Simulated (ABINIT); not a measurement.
A series of runs on WS2 (Tungstenite).

The structure is trigonal, space group R3m (No. 160). Conventional cell: a = 3.158 Å, b = 3.158 Å, c = 18.490 Å, α = 90.00°, β = 90.00°, γ = 120.00°. W has 6 S at 2.39 to 2.42 Å nearest. S has 3 W at 2.39 Å nearest. Nearest to S lie 3 W at 2.42 Å. Farther neighbours and most contacts between anions are not listed.

```cif
data_structure
_symmetry_space_group_name_H-M 'P 1'
_symmetry_Int_Tables_number 1
_cell_length_a 6.4274
_cell_length_b 6.4274
_cell_length_c 6.4274
_cell_angle_alpha 28.443
_cell_angle_beta 28.443
_cell_angle_gamma 28.443
_cell_volume 53.23
loop_
_atom_site_label
_atom_site_type_symbol
_atom_site_fract_x
_atom_site_fract_y
_atom_site_fract_z
_atom_site_occupancy
W1 W 0.00000 0.00000 0.00000 1
S2 S 0.24970 0.24970 0.24970 1
S3 S 0.41900 0.41900 0.41900 1
```

The cell and positions come from the Crystallography Open Database and are kept as given unless a step says otherwise. Spin-orbit coupling is left out unless a run names it.

One G0W0 run on LDA (4×4×4 mesh, 196 bands, screening to 179.6 eV, Godby-Needs plasmon pole) corrected all points of the mesh. The rows give the highest filled level at some of them and its correction, each set counted from its own valence top. Program: ABINIT 10.8.3.

| k point | LDA level (eV) | correction (eV) |
| --- | --- | --- |
| (0.500, 0.000, 0.000) | -1.722 | -0.206 |
| (-0.250, 0.250, 0.250) | -1.61 | -0.232 |
| (0.500, 0.500, 0.250) | -1.504 | -0.046 |
| (-0.250, 0.500, 0.250) | -1.32 | -0.025 |
| (0.250, 0.250, 0.250) | -0.3274 | -0.074 |
| (0.500, 0.500, 0.500) | 0 | 0.000 |

Question: Fit the values against the LDA level by a straight line and predict the withheld point, Γ (LDA level = -1.244). How good is the prediction?

Least squares: the means are x = -1.081 and y = -0.097 eV; Σ(x − x̄)(y − ȳ) = 0.2247 and Σ(x − x̄)² = 2.664, so the slope is 0.08435.

correction: -0.006 +0.0844 x eV, with an r.m.s. residual of 0.069 eV. It predicts -0.111 eV; the run gave -0.076 eV, a miss of +0.035 eV, 15 % of the range of the series. The form holds roughly.

A rigid shift has slope zero. Here the highest filled band is stretched by 8.4 %, and over these points the correction spans 0.23 eV. The scatter about the line shows that the correction follows the character of each state, not its energy alone.

Limits: not at the basis limit; no spin-orbit coupling.

Wall times in the study that this comes from, which may hold more runs than are used here (ABINIT, LDA, WS2, 3 atoms, cutoff 29 Ha), all on 8 MPI ranks of Arm Neoverse V2, shared host:

| run | k-mesh | bands | screening cutoff | frequencies | wall time |
| --- | --- | --- | --- | --- | --- |
| SCF | 8×8×8 | – | – | – | 36 s |
| states at fixed density | 4×4×4 | 204 | – | – | 36 s |
| screening | 4×4×4 | 196 | 6.6 Ha | plasmon pole | 3.2 min |
| G0W0 self-energy | 4×4×4 | 196 | 6.6 Ha | plasmon pole | 8.2 min |

Each time is that of one step. Some steps read the files of earlier runs, which need not all be listed here.

[Paths, hosts, dates, memory and timing lines, banners, echoed tables and standing remarks are left out of the program output.]

[Logs are printed without paths, hosts, clocks, repeated set-up lines and the standing remarks that a program may print on its own settings, such as how far it seeks lower states.]

[Runs of the session that timed out or met a known fault of the program may be left out.]

[Hosts, paths, dates, database ids (printed as entryN), source tags and the programs' standing remarks are cut or masked in the printed files.]

[G0W0 gaps are taken among the corrected bands and points alone; a level outside them can change the order at an edge.]

[Where the unnamed code stands beside ABINIT at settings called matched, ABINIT's density can come from a denser mesh and the files from another edition; pairs whose starting gaps differed by over 0.03 eV were left out, so agreement reads better than it is.]
